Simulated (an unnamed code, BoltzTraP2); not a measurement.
# Carriers in KF (Carobbiite)

How do electrons and holes move in KF (Carobbiite)? Find the band edges, their curvature and the transport coefficients against doping.

Main program and level: unnamed code; DFT PBE, scalar-relativistic, plane waves, PAW.

## 1. Starting point

Symmetry: Fm-3m, No. 225, cubic system. Conventional cell: a = 5.344 Å, b = 5.344 Å, c = 5.344 Å, α = 90.00°, β = 90.00°, γ = 90.00°. K has 6 F at 2.67 Å nearest. Nearest to F lie 6 K at 2.67 Å. Farther neighbours and most contacts between anions are not listed.

## 2. A first look on a coarse mesh

A cheap first run: it tells metal from semiconductor and sets the mesh and the occupations of what follows.

The input, input.yaml:

```yaml
crystal:
  lattice:
    - [0.0, 2.67185, 2.67185]
    - [2.67185, 0.0, 2.67185]
    - [2.67185, 2.67185, 0.0]
  atoms:
    - { symbol: K, position: [0.0, 0.0, 0.0] }
    - { symbol: F, position: [0.5, 0.5, 0.5] }
kpoints:
  mp_grid: { grid: [6, 6, 6] }
hamiltonian:
  xc: pbe
scf:
  occupations: { method: gaussian, width: 0.1 }
output:
  forces: true
  stress: true
  eigenvalues: true
```

Run with:

```console
$ dft run input.yaml --threads 2 --pin off --max-ram 5120MiB --backend cpu --events-out ev --progress --plain --runs-dir out
```

Numbers of over 12 decimals in the logs are rounded to 6 here.

The program printed:

```text
Engine: dft, x86_64-unknown-linux-gnu
Pseudopotentials: kind: paw
Pseudopotential: K, paw, valence charge 9, recommended cutoff 420 eV (normal), K.paw
Pseudopotential: F, paw, valence charge 7, recommended cutoff 420 eV (normal), F.paw
Functional definition: PBE
  parameter kappa = 0.804
  parameter beta = 0.066725
  exchange = pbe_x(kappa = kappa, mu = beta*pi^2/3)
  correlation = pbe_c(beta = beta)
Crystal: 2 atoms, lattice volume = 38.148 Å³
Basis set: ecut = 420 eV, 725 PW (Γ), exchange–correlation on 54×54×54 points (8 copies of the dense FFT grid, shifted against one another)
Bands: 12, of which v1, the nominal top of the filled ones, is band 8 counted from 1 (7 counted from 0)
Symmetry: 48 space group operations
Space group: Fm-3m (ITA 225), of the structure as read, at distance tolerance 3.4e-5 Å
k-points: 16 of 216
Non-local potential: K, projectors of the file, l = 0: 3, l = 1: 2, l = 2: 2
Non-local potential: F, projectors of the file, l = 0: 2, l = 1: 2, l = 2: 1
PAW form: soft (Blöchl's): semilocal exchange-correlation on the pseudo side does not see the compensation charge
PAW one-centre angular grid: K, 110 points (default); XC on 64 Gauss nodes
PAW one-centre angular grid: F, 110 points (default); XC on 64 Gauss nodes
Initial density: superposition of atomic densities (neutral atoms: chi_scale 0, normalization atom), corrected by the library's trained network
Initial wavefunctions: pseudopotential atomic-orbital guess
Functional: x = pbe(κ = 0.804, μ = 0.219515), c = pbe(β = 0.066725)
SCF iter   1: F=—  HF=-2348.796118 eV  |F-HF|=—  |Δ(HF+E_count)|=         —  Δρ=6.44e-4  dr2=7.27e-5  ethr=1.77e-3  ⟨swp⟩=5.5  Hψ=1178  notcnv=0
preconditioner: auto → none  [insulator: Δε(μ)=6.179 eV  Ē_g=17.604 eV  σ=0.100 eV  W_gap=1.00  n_scr=14 (ndim 8)  ℏωp=22.5 eV  f_vac=0.122  D(μ)=0.00/eV (n_scr^D=0)  ε∞_Penn≈2.6]
SCF iter   2: F=—  HF=-2348.796082 eV  |F-HF|=—  |Δ(HF+E_count)|=   3.57e-5  Δρ=9.96e-4  dr2=2.88e-4  ethr=4.54e-7  ⟨swp⟩=2.3  Hψ=459  notcnv=0
SCF iter   3: F=—  HF=-2348.796035 eV  |F-HF|=—  |Δ(HF+E_count)|=   4.71e-5  Δρ=4.09e-4  dr2=5.48e-5  ethr=4.54e-7  ⟨swp⟩=2.0  Hψ=304  notcnv=0
SCF iter   4: F=—  HF=-2348.796061 eV  |F-HF|=—  |Δ(HF+E_count)|=   2.55e-5  Δρ=2.04e-4  dr2=1.07e-5  ethr=3.43e-7  ⟨swp⟩=2.0  Hψ=304  notcnv=0
SCF iter   5: F=—  HF=-2348.796062 eV  |F-HF|=—  |Δ(HF+E_count)|=   1.17e-6  Δρ=1.42e-4  dr2=5.62e-6  ethr=6.71e-8  ⟨swp⟩=1.0  Hψ=192  notcnv=0
SCF iter   6: F=—  HF=-2348.796061 eV  |F-HF|=—  |Δ(HF+E_count)|=   9.68e-7  Δρ=7.16e-5  dr2=1.49e-6  ethr=3.51e-8  ⟨swp⟩=1.0  Hψ=192  notcnv=0
SCF iter   7: F=-2348.796060 eV  HF=-2348.796060 eV  |F-HF|=2.93e-8  |Δ(HF+E_count)|=   3.55e-7  Δρ=1.08e-5  dr2=3.47e-8  ethr=6.25e-10  ⟨swp⟩=3.0  Hψ=705  notcnv=0
SCF 1 converged in 7 iterations: F = -2348.796060 eV  dr2 = 3.47e-8
  greatest PAW one-centre occupation: 0.988 electrons in one spin orbital (limit 2), on the K atom at site 0 (counted from 0), in its partial waves of l = 0
SCF converged after 7 iterations
Free energy (F): -2348.796060 eV
Harris-Foulkes:  -2348.796060 eV  (|F-HF|=2.93e-8)
Internal energy: -2348.796060 eV  (E = F + TS)
E sigma→0 (E₀):  -2348.796060 eV
Fermi energy:    4.553024 eV
--- Per-component energies (eV) ---
  E_band       = -125.163379
  E_kinetic    = 462.340392
  E_local      = -1111.070711  (includes V_loc(G=0)·N_el)
  E_nonlocal   = 85.954196
  E_hartree    = 400.710054
  E_xc         = -216.471917
  E_vxc        = -269.093073  (∫ρ·V_xc dr)
  E_paw        = -982.198203  (= ΣΔE_a)
  E_vpaw       = -94.711530  (= ΣTr[D̂ρ^β])
  E_aug_tail   = 0.002067  (compensation charges beyond the density's cutoff)
  E_ewald      = -988.061939
  E_smearing   = -0.000000  (= −TS)
  E_closure    = -0.000000  (closes the sum)
  Σ components = -2348.796060   (vs F -2348.796060, Δ=0.00e0)
--- Forces (eV/Å), atoms counted from 1 ---
  atom   1  K     -0.00000000     0.00000000    -0.00000000
  atom   2  F      0.00000000    -0.00000000    -0.00000000
  max |Σ_I F_I| component: 3.88e-29 eV/Å
--- Stress (GPa, compression-positive) ---
        1.380333      -0.000000       0.000000
        0.000000       1.380333       0.000000
        0.000000      -0.000000       1.380333
  P = ⅓ Tr σ = 1.3803 GPa (13.803 kbar)
--- Band table (eV; the first three rows and the last of 16) ---
  k-point 0: bands = [... 4 lower, -7.9124, 1.4613, 1.4613, 1.4613, 7.6430, 12.1368, 12.1368, 12.1368]
  k-point 1: bands = [... 4 lower, -7.9217, 1.2296, 1.3715, 1.3715, 8.3847, 11.7593, 12.4903, 12.4903]
  k-point 2: bands = [... 4 lower, -7.9400, 0.8412, 1.1979, 1.1979, 9.9348, 11.5483, 13.1931, 13.1931]
  k-point 15: bands = [... 4 lower, -8.0310, 1.1429, 1.2689, 1.3429, 10.4143, 12.0808, 12.4002, 14.8955]
```

It took 0.3 s on 2 threads of Intel Xeon 6975P-C (Granite Rapids), shared host; peak memory 0.31 GiB.

This step gave:

| Property | Result |
| --- | --- |
| free energy | -2348.7961 eV |
| pressure | 1.380 GPa |
| energy per atom | -1174.3980 eV |
| volume per atom | 19.07 Å³ |
| VBM k | 0, 0, 0 |
| CBM k | 0, 0, 0 |
| gap on the ground-state mesh | 6.182 eV |
| direct gap on the ground-state mesh | 6.182 eV |

The cell starts compressed (1.4 GPa), and the mesh shows a gap of 6.18 eV.

## 3. Relaxing the structure

Gaps and masses hang on the geometry, which is therefore relaxed at this level first.

input.yaml, the sections that differ from step 2:

```yaml
kpoints:
  mp_grid: { grid: [8, 8, 8] }
scf:
  occupations: { method: gaussian, width: 0.02 }
relax:
  adjacent_minimum: "off"
  f_tol: 0.005
  max_steps: 80
  cell: { stress_tol: 0.05 }
# crystal, hamiltonian, output: as in step 2
```

The program printed:

```text
[...]
Crystal: 2 atoms, lattice volume = 38.148 Å³
Basis set: ecut = 420 eV, 725 PW (Γ), exchange–correlation on 54×54×54 points (8 copies of the dense FFT grid, shifted against one another)
Bands: 12, of which v1, the nominal top of the filled ones, is band 8 counted from 1 (7 counted from 0)
Symmetry: 48 space group operations
[...]
k-points: 29 of 512
[...]
SCF iter   1: F=—  HF=-2348.796171 eV  |F-HF|=—  |Δ(HF+E_count)|=         —  Δρ=6.33e-4  dr2=7.12e-5  ethr=1.77e-3  ⟨swp⟩=6.1  Hψ=2282  notcnv=0
[...]
SCF iter   8: F=-2348.796122 eV  HF=-2348.796122 eV  |F-HF|=6.89e-9  |Δ(HF+E_count)|=   2.94e-8  Δρ=5.12e-6  dr2=8.00e-9  ethr=6.25e-10  ⟨swp⟩=4.6  Hψ=1295  notcnv=0
SCF 1 converged in 8 iterations: F = -2348.796122 eV  dr2 = 8.00e-9
[...]
relax step   1: F+E_penalty+E_count = -2348.79612162 eV  Δ(F+E_penalty+E_count) = +0.000e0 eV  max|allowed force component| = 1.643e-29 eV/Å  Δτ_max = 0.0000 Å  P = +1.382 GPa  Ω = 38.148 Å³  (8 SCF iters, dr2 threshold 1.00e-7 eV, accepted)
Crystal: 2 atoms, lattice volume = 39.750 Å³
Basis set: ecut = 420 eV, 749 PW (Γ), exchange–correlation on 54×54×54 points (8 copies of the dense FFT grid, shifted against one another)
[...]
iter 1 solved again at ethr=3.11e-5 eV; its pass at ethr=3.10e-3 eV (dr2=4.97e-3 eV) is discarded
[...]
SCF iter   5: F=-2348.799130 eV  HF=-2348.799130 eV  |F-HF|=2.05e-7  |Δ(HF+E_count)|=   3.18e-6  Δρ=1.86e-5  dr2=9.31e-8  ethr=1.25e-9  ⟨swp⟩=3.4  Hψ=1709  notcnv=0
SCF 2 converged in 5 iterations: F = -2348.799130 eV  dr2 = 9.31e-8
[...]
relax step   2: F+E_penalty+E_count = -2348.79913018 eV  Δ(F+E_penalty+E_count) = -3.009e-3 eV  max|allowed force component| = 8.612e-30 eV/Å  Δτ_max = 0.0000 Å  P = -0.146 GPa  Ω = 39.750 Å³  energy of the carried Pulay correction = -2.957e-3 eV  (5 SCF iters, dr2 threshold 2.00e-7 eV, accepted)
Crystal: 2 atoms, lattice volume = 39.591 Å³
[...]
SCF iter   4: F=-2348.799495 eV  HF=-2348.799495 eV  |F-HF|=5.59e-9  |Δ(HF+E_count)|=   2.94e-7  Δρ=1.41e-5  dr2=2.89e-8  ethr=3.35e-10  ⟨swp⟩=2.6  Hψ=1280  notcnv=0
SCF 3 converged in 4 iterations: F = -2348.799495 eV  dr2 = 2.89e-8
relax step   3: F+E_penalty+E_count = -2348.79949452 eV  Δ(F+E_penalty+E_count) = -3.643e-4 eV  max|allowed force component| = 8.283e-30 eV/Å  Δτ_max = 0.0000 Å  P = -0.006 GPa  Ω = 39.591 Å³  energy of the carried Pulay correction = -2.668e-3 eV  (4 SCF iters, dr2 threshold 5.36e-8 eV, accepted)
[...]
relax step   4: F+E_penalty+E_count = -2348.80283211 eV  Δ(F+E_penalty+E_count) = -3.338e-3 eV  max|allowed force component| = 5.654e-30 eV/Å  Δτ_max = 0.0000 Å  P = +0.172 GPa  Ω = 39.591 Å³  stress off target by 1.72e-1 GPa  SCF on the basis re-selected at this cell (its energy is not comparable with the rows above)  (6 SCF iters)
[...]
relax step   5: F+E_penalty+E_count = -2348.80259635 eV  Δ(F+E_penalty+E_count) = +2.358e-4 eV  max|allowed force component| = 6.929e-29 eV/Å  Δτ_max = 0.0000 Å  P = +0.026 GPa  Ω = 39.777 Å³  energy of the carried Pulay correction = -3.504e-4 eV  (4 SCF iters, dr2 threshold 7.40e-8 eV, accepted)
[...]
SCF iter   1: F=—  HF=-2348.802984 eV  |F-HF|=—  |Δ(HF+E_count)|=         —  Δρ=3.16e-5  dr2=9.44e-8  ethr=1.47e-6  ⟨swp⟩=2.3  Hψ=3025  notcnv=0
eigensolver tolerance schedule: the retry pair's looser diagonalisation over-reported the residual by 2483.75 of it (diagonalisation noise at an unbounded share of the residual, at the tolerance the schedule requests for it); recorded, not acted on — ethr = c·dr2/N_el stays at c = 1.0e-1
[...]
SCF iter   2: F=—  HF=-2348.802971 eV  |F-HF|=—  |Δ(HF+E_count)|=   1.22e-5  Δρ=1.91e-5  dr2=8.80e-8  ethr=5.90e-10  ⟨swp⟩=2.1  Hψ=587  notcnv=0
[...]
SCF iter   6: F=-2348.802971 eV  HF=-2348.802971 eV  |F-HF|=2.73e-12  |Δ(HF+E_count)|=  5.37e-11  Δρ=4.85e-8  dr2=4.23e-13  ethr=1.00e-12  ⟨swp⟩=4.0  Hψ=1554  notcnv=0
SCF 6 converged in 6 iterations: F = -2348.802971 eV  dr2 = 4.23e-13
relax step   6: F+E_penalty+E_count = -2348.80297140 eV  Δ(F+E_penalty+E_count) = -3.750e-4 eV  max|allowed force component| = 9.887e-29 eV/Å  Δτ_max = 0.0000 Å  P = +0.034 GPa  Ω = 39.777 Å³  stress off target by 3.41e-2 GPa  SCF on the basis re-selected at this cell (its energy is not comparable with the rows above)  (6 SCF iters)
[...]
SCF converged after 6 iterations
Free energy (F): -2348.802971 eV
[...]
Internal energy: -2348.802971 eV  (E = F + TS)
E sigma→0 (E₀):  -2348.802971 eV
Fermi energy:    4.163015 eV
[...]
--- Stress (GPa, compression-positive) ---
        0.034072      -0.000000      -0.000000
       -0.000000       0.034072      -0.000000
       -0.000000      -0.000000       0.034072
  P = ⅓ Tr σ = 0.0341 GPa (0.341 kbar)
--- Band table (eV; the first three rows and the last of 29) ---
  k-point 0: bands = [... 4 lower, -8.3421, 1.1798, 1.1798, 1.1798, 7.1462, 11.7353, 11.7353, 11.7353]
  k-point 1: bands = [... 4 lower, -8.3472, 1.0476, 1.1317, 1.1317, 7.5630, 11.4920, 11.9320, 11.9320]
  k-point 2: bands = [... 4 lower, -8.3594, 0.7685, 1.0190, 1.0190, 8.6119, 11.1394, 12.4144, 12.4144]
  k-point 28: bands = [... 4 lower, -8.4237, 0.8058, 1.0063, 1.0063, 10.7715, 10.7715, 12.1373, 14.2179]
--- Relaxed structure (4 steps of the walk, 4 accepted, 2 SCFs on fresh bases) ---
  F+E_penalty+E_count = -2348.80297140 eV   max|allowed force component| = 9.887e-29 eV/Å   (the final SCF, on the basis selected at the relaxed cell)
  cell:  # Å, volume = 39.7771 Å³
    - [0, 2.709366, 2.709366]
    - [2.709366, 0, 2.709366]
    - [2.709366, 2.709366, 0]
  atoms:
    - { symbol: K, position: [0, 0, 0] }
    - { symbol: F, position: [0.500000, 0.500000, 0.500000] }
```

Wall time 2.4 s (2 threads); peak memory 0.36 GiB.

Relaxation path:

| step | energy less that of the first step (eV) | largest force component (eV/Å) | pressure (GPa) | volume (Å³) |
| --- | --- | --- | --- | --- |
| 1 | 0.0000 | 0.0000 | 1.38 | 38.15 |
| 2 | -0.0030 | 0.0000 | -0.15 | 39.75 |
| 3 | -0.0034 | 0.0000 | -0.01 | 39.59 |
| 4* | -0.0067 | 0.0000 | 0.17 | 39.59 |
| 5 | -0.0065 | 0.0000 | 0.03 | 39.78 |
| 6* | -0.0068 | 0.0000 | 0.03 | 39.78 |

Relaxation steps marked * repeat the geometry before them on a plane-wave basis chosen anew for their cell, so energy and pressure can jump there.

The run keeps the 48 symmetry operations that it works with, so distortions that break them were not tested.

| conventional cell, symmetrised | before | after | change |
| --- | --- | --- | --- |
| a (Å) | 5.344 | 5.419 | +1.4 % |
| b (Å) | 5.344 | 5.419 | +1.4 % |
| c (Å) | 5.344 | 5.419 | +1.4 % |
| volume (Å³/atom) | 19.07 | 19.89 | +4.3 % |

The relaxed structure:

```xyz
2
Lattice="0.0000 2.7094 2.7094 2.7094 0.0000 2.7094 2.7094 2.7094 0.0000" Properties=species:S:1:pos:R:3 pbc="T T T"
K     0.0000    0.0000    0.0000
F     2.7094    2.7094    2.7094
```

Numbers from this step:

```
free energy                         : -2348.8030 eV
pressure                            : 0.03407 GPa
energy per atom                     : -1174.4015 eV
volume per atom                     : 19.89 Å³
gap on the ground-state mesh        : 5.966 eV
direct gap on the ground-state mesh : 5.966 eV
```

The relaxation ends with a pressure of 0.03 GPa.

## 4. Tighter thresholds

The runs that follow take small differences, which need a base closer to rest than an ordinary relaxation gives.

input.yaml, the sections that differ from step 3:

```yaml
crystal:
  lattice:
    - [0.0, 2.709366429, 2.709366429]
    - [2.709366429, 0.0, 2.709366429]
    - [2.709366429, 2.709366429, 0.0]
  atoms:
    - { symbol: K, position: [0.0, 0.0, 0.0] }
    - { symbol: F, position: [0.5, 0.5, 0.5] }
scf:
  occupations: { method: fixed }
relax:
  adjacent_minimum: "off"
  f_tol: 0.001
  max_steps: 60
  cell: { stress_tol: 0.01 }
# kpoints, hamiltonian, output: as in step 3
```

The program printed:

```text
[...]
Crystal: 2 atoms, lattice volume = 39.777 Å³
Basis set: ecut = 420 eV, 749 PW (Γ), exchange–correlation on 54×54×54 points (8 copies of the dense FFT grid, shifted against one another)
Bands: 12, of which v1, the nominal top of the filled ones, is band 8 counted from 1 (7 counted from 0)
Symmetry: 48 space group operations
[...]
k-points: 29 of 512
[...]
k-point 28: bands = [... 4 lower, -8.4349, 0.7993, 0.9987, 0.9987, 10.7602, 10.7602, 12.1238, 14.2024]
--- Relaxed structure (2 steps of the walk, 2 accepted, 1 SCFs on fresh bases) ---
[...]
cell:  # Å, volume = 39.8217 Å³
    - [0, 2.710378, 2.710378]
    - [2.710378, 0, 2.710378]
    - [2.710378, 2.710378, 0]
  atoms:
    - { symbol: K, position: [0, 0, 0] }
    - { symbol: F, position: [0.5, 0.5, 0.5] }
[key lines of the parts left out:]
SCF converged after 8 iterations
Free energy (F): -2348.802966 eV
Fermi energy:    1.172489 eV
P = ⅓ Tr σ = 0.0016 GPa (0.016 kbar)
```

Wall time 1.6 s (2 threads); peak memory 0.35 GiB.

Little changed from the start: no atom moved by 0.005 Å and no cell edge by 0.1 %.

Numbers from this step:

| Property | Result |
| --- | --- |
| pressure | 0.001587 GPa |
| volume per atom | 19.91 Å³ |
| gap on the ground-state mesh | 5.961 eV |
| direct gap on the ground-state mesh | 5.961 eV |

## 5. Band mesh and path

A mesh of 22×22×22 points at fixed density shows where the extrema lie and feeds the interpolation.

The input, input.yaml:

```yaml
crystal:
  lattice:
    - [0.0, 2.7103778045, 2.7103778045]
    - [2.7103778045, 0.0, 2.7103778045]
    - [2.7103778045, 2.7103778045, 0.0]
  atoms:
    - { symbol: K, position: [0.0, 0.0, 0.0] }
    - { symbol: F, position: [0.5, 0.5, 0.5] }
kpoints:
  mp_grid: { grid: [8, 8, 8] }
  band_path:
    path:
      - [[0.0, 0.0, 0.0], [0.5, 0.0, 0.5], [0.625, 0.25, 0.625]]
      - [[0.375, 0.375, 0.75], [0.0, 0.0, 0.0], [0.5, 0.5, 0.5], [0.5, 0.25, 0.75], [0.5, 0.0, 0.5]]
    npoints: 8
hamiltonian:
  xc: pbe
scf:
  occupations: { method: gaussian, width: 0.01 }
  n_extra_bands: 8
output:
  eigenvalues: true
  boltztrap: { nscf_kmesh: [22, 22, 22] }
checkpoint:
  read: start.run
  write: ck
  compress: false
  write_wavefunctions: false
  write_every: 100000
```

The program printed:

```text
Warning: checkpoint.read: basis.xc_grid differs: saved 2, current 1 (points along each axis for each point of the dense box; where the key is left out runs that use forces, runs that use the stress, dielectric runs by a finite field, finite-displacement phonons, runs of phonons.displacement_patterns under a GGA or a meta-GGA, phonons by method: dfpt, dielectric runs by the response, runs on support functions, runs on [...]
[...]
Crystal: 2 atoms, lattice volume = 39.822 Å³
Basis set: ecut = 420 eV, 749 PW (Γ)
Bands: 16, of which v1, the nominal top of the filled ones, is band 8 counted from 1 (7 counted from 0)
Symmetry: 48 space group operations
[...]
k-points: 29 of 512
[...]
SCF iter   3: F=-2348.803042 eV  HF=-2348.803042 eV  |F-HF|=5.83e-10  |Δ(HF+E_count)|=  9.50e-10  Δρ=9.30e-7  dr2=8.30e-11  ethr=2.76e-11  ⟨swp⟩=1.0  Hψ=1138  notcnv=0
SCF 1 converged in 3 iterations: F = -2348.803042 eV  dr2 = 8.30e-11
[...]
NSCF: frozen V_eff on 50 k-points
[...]
SCF converged after 3 iterations
Free energy (F): -2348.803042 eV
[...]
Internal energy: -2348.803042 eV  (E = F + TS)
E sigma→0 (E₀):  -2348.803042 eV
Fermi energy:    4.152997 eV
[...]
--- Band table (eV; the first three rows and the last of 29) ---
  k-point 0: bands = [... 4 lower, -8.3535, 1.1726, 1.1726, 1.1726, 7.1333, 11.7248, 11.7248, 11.7248, ... 4 higher]
  k-point 1: bands = [... 4 lower, -8.3586, 1.0407, 1.1246, 1.1246, 7.5498, 11.4815, 11.9212, 11.9212, ... 4 higher]
  k-point 2: bands = [... 4 lower, -8.3707, 0.7620, 1.0123, 1.0123, 8.5979, 11.1285, 12.4029, 12.4029, ... 4 higher]
  k-point 28: bands = [... 4 lower, -8.4349, 0.7995, 0.9989, 0.9989, 10.7603, 10.7603, 12.1238, 14.2024, ... 4 higher]
```

The job ended after 2.3 s (2 threads; peak memory 0.39 GiB; 4.2 s of CPU time).

The electronic bands at the labelled points (eV, zero at the Fermi level of the run; v1 is the highest filled band, c1 the lowest empty one):

| point | v3 | v2 | v1 | c1 | c2 |
| --- | --- | --- | --- | --- | --- |
| Γ | -2.98 | -2.98 | -2.98 | 2.98 | 7.57 |
| halfway | -3.44 | -3.03 | -3.03 | 4.74 | 6.12 |
| X | -3.21 | -3.04 | -3.04 | 5.19 | 7.09 |
| halfway | -3.20 | -3.12 | -3.08 | 5.39 | 7.31 |
| U | -3.30 | -3.19 | -3.17 | 5.88 | 7.52 |
| jump to K | -3.30 | -3.19 | -3.17 | 5.88 | 7.52 |
| halfway | -3.49 | -3.23 | -3.07 | 4.98 | 6.73 |
| Γ | -2.98 | -2.98 | -2.98 | 2.98 | 7.57 |
| halfway | -3.39 | -3.14 | -3.14 | 4.45 | 6.98 |
| L | -3.72 | -3.29 | -3.29 | 5.92 | 7.31 |
| halfway | -3.52 | -3.24 | -3.22 | 6.25 | 6.90 |
| W | -3.35 | -3.15 | -3.15 | 6.61 | 6.61 |
| halfway | -3.20 | -3.20 | -3.08 | 5.59 | 7.49 |
| X | -3.21 | -3.04 | -3.04 | 5.19 | 7.09 |

The electronic bands as a text plot (rows in eV, shown from -3.7 to 5.7 only):

```
    5.5 |       +++    ++     ++               +             ++
    5.1 |          ++++         +            ++                ++
    4.7 |     ++
    4.4 |                        ++         +
    4.0 |    +                             +
    3.6 |  ++                      ++    ++
    3.2 |++                          ++++
    2.8 |
    2.4 |
    2.0 |
    1.6 |
    1.2 |
    0.8 |
    0.4 |
    0.0 |
   -0.4 |
   -0.8 |
   -1.2 |
   -1.6 |
   -2.0 |
   -2.3 |
   -2.7 |
   -3.1 |********************************************************
   -3.5 |    ******        ********         ****************
         Γ           X  U|K            Γ         L        W     X
```

On this path the gap is direct, 5.96 eV, with the valence top at Γ and the conduction bottom at Γ.

(Part 1 of 2 ends here.)

[Launcher and loader lines and one remark on files are left out of these logs.]

[Logs are printed without paths, hosts, clocks, repeated set-up lines and the standing remarks that a program may print on its own settings, such as how far it seeks lower states.]

[Hosts, paths, dates, database ids (printed as entryN), source tags and the programs' standing remarks are cut or masked in the printed files.]
